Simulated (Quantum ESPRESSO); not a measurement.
# BAs (F-43m): thermal conductivity from displaced supercells, part 2 of 5

Aim: the lattice thermal conductivity of BAs, from forces on displaced supercells.

What experiment has found for this phase:
- thermal conductivity 1160 W/m/K near room temperature (given in “Boron isotope effect on the thermal conductivity of boron arsenide single crystals”, 2019, arxiv:1910.02152)
- thermal conductivity 1000 W/m/K near room temperature (given in “Thermal expansion coefficient and lattice anharmonicity of cubic boron arsenide”, 2019, arxiv:1903.01668)

Quantum ESPRESSO 7.5; DFT LDA, scalar-relativistic, plane waves, GBRV ultrasoft pseudopotentials.

So far. Step 2 (A first coarse run): The start is under -2.5 GPa at this level and looks like an insulator or semiconductor on this mesh.

### 3. Finding the static equilibrium

Phonons are second derivatives about a minimum, so cell and atoms are relaxed first, inside the symmetry of the start.

File relax.in:

```
 &control
    calculation='vc-relax',
    prefix='x',
    outdir='./tmp',
    pseudo_dir='./pseudo',
    tprnfor=.true.,
    tstress=.true.,
    forc_conv_thr=2.0d-05,
    etot_conv_thr=1.0d-07,
    nstep=40,
 /
 &system
    ibrav=0,
    nat=2,
    ntyp=2,
    ecutwfc=40.0,
    ecutrho=240.0,
    occupations='fixed',
    nbnd=6,
 /
 &electrons
    conv_thr=1.0d-11,
    mixing_beta=0.7,
    electron_maxstep=100,
 /
 &ions
 /
 &cell
    press_conv_thr=0.1,
 /
ATOMIC_SPECIES
 B      10.8100  B.upf
 As     74.9216  As.upf
CELL_PARAMETERS angstrom
     0.000000000    2.388500000    2.388500000
     2.388500000    0.000000000    2.388500000
     2.388500000    2.388500000    0.000000000
ATOMIC_POSITIONS crystal
 B      0.000000000   0.000000000   0.000000000
 As     0.250000000   0.250000000   0.250000000
K_POINTS automatic
 10 10 10 0 0 0
```

On the command line:

```bash
$ OMP_NUM_THREADS=1 mpirun -n 8 pw.x -nk 8 -in relax.in > relax.out
```

What it wrote:

```text
[banner, memory and clock lines left out]
Program PWSCF v.7.5

     Message from routine setup:
     using ibrav=0 with symmetry is DISCOURAGED, use correct ibrav instead

     G-vector sticks info

     bravais-lattice index     =            0
     lattice parameter (alat)  =       6.3832  a.u.
     unit-cell volume          =     183.9087 (a.u.)^3
     number of atoms/cell      =            2
     number of atomic types    =            2
     number of electrons       =         8.00
     number of Kohn-Sham states=            6
     kinetic-energy cutoff     =      40.0000  Ry
     charge density cutoff     =     240.0000  Ry
     scf convergence threshold =      1.0E-11
     mixing beta               =       0.7000
     number of iterations used =            8  plain     mixing
     energy convergence thresh.=      1.0E-07
     force convergence thresh. =      2.0E-05
     press convergence thresh. =      1.0E-01
     Exchange-correlation= SLA  PZ   NOGX NOGC
                           (   1   1   0   0   0   0   0)
     nstep                     =           40

     celldm(1)=   6.383210  celldm(2)=   0.000000  celldm(3)=   0.000000
     celldm(4)=   0.000000  celldm(5)=   0.000000  celldm(6)=   0.000000

     crystal axes: (cart. coord. in units of alat)
               a(1) = (   0.000000   0.707107   0.707107 )
               a(2) = (   0.707107   0.000000   0.707107 )
               a(3) = (   0.707107   0.707107   0.000000 )

     reciprocal axes: (cart. coord. in units 2 pi/alat)
               b(1) = ( -0.707107  0.707107  0.707107 )
               b(2) = (  0.707107 -0.707107  0.707107 )
               b(3) = (  0.707107  0.707107 -0.707107 )

     PseudoPot. # 1 for B  read from file:
     ./pseudo/B.upf
     Pseudo is Ultrasoft + core correction, Zval =  3.0
     Using radial grid of  781 points,  4 beta functions with:
                l(1) =   0
                l(2) =   0
                l(3) =   1
                l(4) =   1
     Q(r) pseudized with  8 coefficients,  rinner =    1.100   1.100   1.100

     PseudoPot. # 2 for As read from file:
     ./pseudo/As.upf
     Pseudo is Ultrasoft + core correction, Zval =  5.0
     Using radial grid of  875 points,  6 beta functions with:
                l(1) =   0
                l(2) =   0
                l(3) =   1
                l(4) =   1
                l(5) =   2
                l(6) =   2
     Q(r) pseudized with  8 coefficients,  rinner =    1.300   1.300   1.300
                                                       1.300   1.300

     atomic species   valence    mass     pseudopotential
     B                 3.00    10.81000     B ( 1.00)
     As                5.00    74.92160     As( 1.00)

     24 Sym. Ops. (no inversion) found

   Cartesian axes

     site n.     atom                  positions (alat units)
         1        B      tau(   1) = (   0.0000000   0.0000000   0.0000000  )
         2        As     tau(   2) = (   0.3535534   0.3535534   0.3535534  )

     number of k points=    47
                       cart. coord. in units 2pi/alat
        k(    1) = (   0.0000000   0.0000000   0.0000000), wk =   0.0020000
        k(    2) = (   0.0707107   0.0707107  -0.0707107), wk =   0.0160000
        k(    3) = (   0.1414214   0.1414214  -0.1414214), wk =   0.0160000
        k(    4) = (   0.2121320   0.2121320  -0.2121320), wk =   0.0160000
        k(    5) = (   0.2828427   0.2828427  -0.2828427), wk =   0.0160000
        k(    6) = (  -0.3535534  -0.3535534   0.3535534), wk =   0.0080000
        k(    7) = (   0.1414214  -0.0000000   0.0000000), wk =   0.0120000
        k(    8) = (   0.2121320   0.0707107  -0.0707107), wk =   0.0480000
        k(    9) = (   0.2828427   0.1414214  -0.1414214), wk =   0.0480000
        k(   10) = (   0.3535534   0.2121320  -0.2121320), wk =   0.0480000
        k(   11) = (  -0.2828427  -0.4242641   0.4242641), wk =   0.0480000
        k(   12) = (  -0.2121320  -0.3535534   0.3535534), wk =   0.0480000
        k(   13) = (  -0.1414214  -0.2828427   0.2828427), wk =   0.0480000
        k(   14) = (  -0.0707107  -0.2121320   0.2121320), wk =   0.0480000
        k(   15) = (   0.0000000  -0.1414214   0.1414214), wk =   0.0240000
        k(   16) = (   0.2828427  -0.0000000   0.0000000), wk =   0.0120000
[...]
Dense  grid:    11575 G-vectors     FFT dimensions: (  32,  32,  32)

     Smooth grid:     6231 G-vectors     FFT dimensions: (  25,  25,  25)

     Initial potential from superposition of free atoms

     starting charge       7.9996, renormalised to       8.0000
     Starting wfcs are    8 randomized atomic wfcs

     per-process dynamical memory:    17.3 Mb

     Self-consistent Calculation

     iteration #  1     ecut=    40.00 Ry     beta= 0.70
     Davidson diagonalization with overlap
     ethr =  1.00E-02,  avg # of iterations =  2.6

     total energy              =     -46.14987181 Ry
     estimated scf accuracy    <       0.14463150 Ry

     iteration #  2     ecut=    40.00 Ry     beta= 0.70
     Davidson diagonalization with overlap
     ethr =  1.81E-03,  avg # of iterations =  2.1

     total energy              =     -46.18540137 Ry
     estimated scf accuracy    <       0.03642112 Ry

     iteration #  3     ecut=    40.00 Ry     beta= 0.70
     Davidson diagonalization with overlap
     ethr =  4.55E-04,  avg # of iterations =  1.7

     total energy              =     -46.19141084 Ry
     estimated scf accuracy    <       0.00049612 Ry

     iteration #  4     ecut=    40.00 Ry     beta= 0.70
     Davidson diagonalization with overlap
     ethr =  6.20E-06,  avg # of iterations =  6.0

     total energy              =     -46.19191275 Ry
     estimated scf accuracy    <       0.00034988 Ry

     iteration #  5     ecut=    40.00 Ry     beta= 0.70
     Davidson diagonalization with overlap
     ethr =  4.37E-06,  avg # of iterations =  2.0

     total energy              =     -46.19200094 Ry
     estimated scf accuracy    <       0.00000470 Ry

     iteration #  6     ecut=    40.00 Ry     beta= 0.70
     Davidson diagonalization with overlap
     ethr =  5.88E-08,  avg # of iterations =  4.8

     total energy              =     -46.19200617 Ry
     estimated scf accuracy    <       0.00000009 Ry

     iteration #  7     ecut=    40.00 Ry     beta= 0.70
     Davidson diagonalization with overlap
     ethr =  1.15E-09,  avg # of iterations =  5.7

     total energy              =     -46.19200640 Ry
     estimated scf accuracy    <       0.00000004 Ry

     iteration #  8     ecut=    40.00 Ry     beta= 0.70
     Davidson diagonalization with overlap
[...]
Using radial grid of  781 points,  4 beta functions with:
                l(1) =   0
                l(2) =   0
                l(3) =   1
                l(4) =   1
     Q(r) pseudized with  8 coefficients,  rinner =    1.100   1.100   1.100

     PseudoPot. # 2 for As read from file:
     ./pseudo/As.upf
     Pseudo is Ultrasoft + core correction, Zval =  5.0
     Using radial grid of  875 points,  6 beta functions with:
                l(1) =   0
                l(2) =   0
                l(3) =   1
                l(4) =   1
                l(5) =   2
                l(6) =   2
     Q(r) pseudized with  8 coefficients,  rinner =    1.300   1.300   1.300
                                                       1.300   1.300

     atomic species   valence    mass     pseudopotential
     B                 3.00    10.81000     B ( 1.00)
     As                5.00    74.92160     As( 1.00)

     24 Sym. Ops. (no inversion) found

   Cartesian axes

     site n.     atom                  positions (alat units)
         1        B      tau(   1) = (   0.0000000  -0.0000000  -0.0000000  )
         2        As     tau(   2) = (   0.3514132   0.3514132   0.3514132  )

     number of k points=    47
                       cart. coord. in units 2pi/alat
[...]
k(   40) = (   0.0000000  -0.2845653   0.4268479), wk =   0.0480000
        k(   41) = (  -0.1422826  -0.5691305   0.7114132), wk =   0.0480000
        k(   42) = (  -0.0711413  -0.4979892   0.6402719), wk =   0.0960000
        k(   43) = (   0.0000000  -0.4268479   0.5691305), wk =   0.0480000
        k(   44) = (  -0.7114132   0.1422826   0.0000000), wk =   0.0240000
        k(   45) = (  -0.1422826  -0.4268479   0.7114132), wk =   0.0480000
        k(   46) = (  -0.0711413  -0.3557066   0.6402719), wk =   0.0480000
        k(   47) = (  -0.7114132   0.2845653   0.0000000), wk =   0.0240000

     Dense  grid:    11311 G-vectors     FFT dimensions: (  32,  32,  32)

     Smooth grid:     6183 G-vectors     FFT dimensions: (  25,  25,  25)

     Initial potential from superposition of free atoms

     starting charge       7.9996, renormalised to       8.0000
     Starting wfcs are    8 randomized atomic wfcs

     per-process dynamical memory:    23.6 Mb

     Self-consistent Calculation

[...]
total energy              =     -46.19228720 Ry
[...]
iteration # 21     ecut=    40.00 Ry     beta= 0.70
     Davidson diagonalization with overlap
     ethr =  1.00E-13,  avg # of iterations =  1.7

     total energy              =     -46.19228720 Ry
     estimated scf accuracy    <          2.2E-12 Ry

     iteration # 22     ecut=    40.00 Ry     beta= 0.70
     Davidson diagonalization with overlap
     ethr =  1.00E-13,  avg # of iterations =  1.0

     total energy              =     -46.19228720 Ry
     estimated scf accuracy    <          2.2E-13 Ry

     iteration # 23     ecut=    40.00 Ry     beta= 0.70
     Davidson diagonalization with overlap
     ethr =  1.00E-13,  avg # of iterations =  1.0

     total energy              =     -46.19228720 Ry
     estimated scf accuracy    <          3.5E-13 Ry

     iteration # 24     ecut=    40.00 Ry     beta= 0.70
     Davidson diagonalization with overlap
     ethr =  1.00E-13,  avg # of iterations =  1.0

     total energy              =     -46.19228720 Ry
     estimated scf accuracy    <          7.1E-13 Ry

     iteration # 25     ecut=    40.00 Ry     beta= 0.70
     Davidson diagonalization with overlap
     ethr =  1.00E-13,  avg # of iterations =  1.0

     total energy              =     -46.19228720 Ry
     estimated scf accuracy    <          3.8E-13 Ry

     iteration # 26     ecut=    40.00 Ry     beta= 0.70
     Davidson diagonalization with overlap
     ethr =  1.00E-13,  avg # of iterations =  1.0

     total energy              =     -46.19228720 Ry
     estimated scf accuracy    <          6.4E-13 Ry

     iteration # 27     ecut=    40.00 Ry     beta= 0.70
     Davidson diagonalization with overlap
     ethr =  1.00E-13,  avg # of iterations =  1.0

     total energy              =     -46.19228720 Ry
     estimated scf accuracy    <          1.1E-13 Ry

     iteration # 28     ecut=    40.00 Ry     beta= 0.70
     Davidson diagonalization with overlap
     ethr =  1.00E-13,  avg # of iterations =  1.0

     End of self-consistent calculation

          k = 0.0000 0.0000 0.0000 (   749 PWs)   bands (ev):

[...]
k = 0.0000-0.1423 0.1423 (   769 PWs)   bands (ev):

[...]
k = 0.2846 0.0000-0.0000 (   785 PWs)   bands (ev):

[...]
k = 0.3557 0.0711-0.0711 (   780 PWs)   bands (ev):

[...]
k = 0.4268 0.1423-0.1423 (   775 PWs)   bands (ev):

[...]
k = 0.0000-0.2846 0.2846 (   770 PWs)   bands (ev):

[...]
k = 0.4268-0.0000 0.0000 (   781 PWs)   bands (ev):

[...]
k = 0.4980 0.0711-0.0711 (   774 PWs)   bands (ev):

[...]
k = 0.5691 0.0000-0.0000 (   773 PWs)   bands (ev):

[...]
k = 0.0000-0.5691 0.5691 (   764 PWs)   bands (ev):

[...]
k =-0.7114 0.0000 0.0000 (   774 PWs)   bands (ev):

[...]
k = 0.2846 0.1423-0.0000 (   774 PWs)   bands (ev):

[...]
k = 0.3557 0.2134-0.0711 (   776 PWs)   bands (ev):

[...]
k =-0.2134-0.3557 0.4980 (   768 PWs)   bands (ev):

[...]
k = 0.4268 0.1423-0.0000 (   772 PWs)   bands (ev):

[...]
k =-0.2134-0.4980 0.6403 (   771 PWs)   bands (ev):

[...]
k =-0.1423-0.4268 0.5691 (   765 PWs)   bands (ev):

[...]
k =-0.0711-0.3557 0.4980 (   768 PWs)   bands (ev):

[...]
k = 0.0000-0.2846 0.4268 (   776 PWs)   bands (ev):

[...]
k =-0.1423-0.5691 0.7114 (   767 PWs)   bands (ev):

[...]
k =-0.0711-0.4980 0.6403 (   763 PWs)   bands (ev):

[...]
k = 0.0000-0.4268 0.5691 (   765 PWs)   bands (ev):

    -2.8488   0.6511   2.4783   4.7322  11.7541  15.2748

          k =-0.7114 0.1423 0.0000 (   764 PWs)   bands (ev):

    -2.6735   0.2304   3.9285   3.9966  11.0057  11.0141

          k =-0.1423-0.4268 0.7114 (   762 PWs)   bands (ev):

    -3.1912   0.9919   3.0321   4.3602  13.0228  13.9155

          k =-0.0711-0.3557 0.6403 (   768 PWs)   bands (ev):

    -2.7796   0.6396   2.7910   4.0103  13.3230  14.3909

          k =-0.7114 0.2846 0.0000 (   760 PWs)   bands (ev):

    -2.5760   0.5286   3.1355   3.3836  13.1332  13.4682

     highest occupied, lowest unoccupied level (ev):     8.6149    9.7176

!    total energy              =     -46.19228720 Ry
     estimated scf accuracy    <          3.8E-14 Ry

     The total energy is the sum of the following terms:
     one-electron contribution =       6.79678845 Ry
     hartree contribution      =       1.23075318 Ry
     xc contribution           =     -34.16501231 Ry
     ewald contribution        =     -20.05481652 Ry

     convergence has been achieved in  28 iterations

     Forces acting on atoms (cartesian axes, Ry/au):

     atom    1 type  1   force =    -0.00000000    0.00000000   -0.00000000
     atom    2 type  2   force =     0.00000000    0.00000000    0.00000000

     Total force =     0.000000     Total SCF correction =     0.000000

     Computing stress (Cartesian axis) and pressure

          total   stress  (Ry/bohr**3)                   (kbar)     P=       -0.06
  -0.00000043   0.00000000  -0.00000000           -0.06        0.00       -0.00
   0.00000000  -0.00000043  -0.00000000            0.00       -0.06       -0.00
  -0.00000000   0.00000000  -0.00000043           -0.00        0.00       -0.06

     XML data file, charge density, pseudopotentials, collected wavefunctions
```

The job ended after 8.4 s (8 MPI ranks of Arm Neoverse N1, shared host).

The steps of the relaxation:

```tsv
step	energy less that of the first step (eV)	largest force (eV/Å)	volume (Å³)
1	0.0000	0.0000	27.25
2	-0.0037	0.0000	26.89
3	-0.0040	0.0000	26.76
4	-0.0040	0.0000	26.76
5	-0.0038	0.0000	26.76
```

```tsv
conventional cell, symmetrised	before	after	change
a (Å)	4.777	4.748	-0.6 %
b (Å)	4.777	4.748	-0.6 %
c (Å)	4.777	4.748	-0.6 %
volume (Å³/atom)	13.63	13.38	-1.8 %
```

Final coordinates:

```cif
data_structure
_symmetry_space_group_name_H-M 'P 1'
_symmetry_Int_Tables_number 1
_cell_length_a 3.3574
_cell_length_b 3.3574
_cell_length_c 3.3574
_cell_angle_alpha 60.000
_cell_angle_beta 60.000
_cell_angle_gamma 60.000
_cell_volume 26.76
loop_
_atom_site_label
_atom_site_type_symbol
_atom_site_fract_x
_atom_site_fract_y
_atom_site_fract_z
_atom_site_occupancy
B1 B 0.00000 0.00000 0.00000 1
As2 As 0.25000 0.25000 0.25000 1
```

Numbers from this step:

```
volume per atom   : 13.38 Å³
pressure          : -0.006000 GPa
gap on the k-mesh : 1.103 eV
```

After the last step pw.x solved the final cell once more on a basis chosen for it, which moves the energy without moving the atoms.

(Continued in part 3 of 5.)

[Logs are printed without paths, hosts, clocks, repeated set-up lines and the standing remarks that a program may print on its own settings, such as how far it seeks lower states.]

[Hosts, paths, dates, database ids (printed as entryN), source tags and the programs' standing remarks are cut or masked in the printed files.]

[A step with changed settings may run another functional than the one named; its input shows which.]

[Of the runs on displaced cells, only some may be shown.]
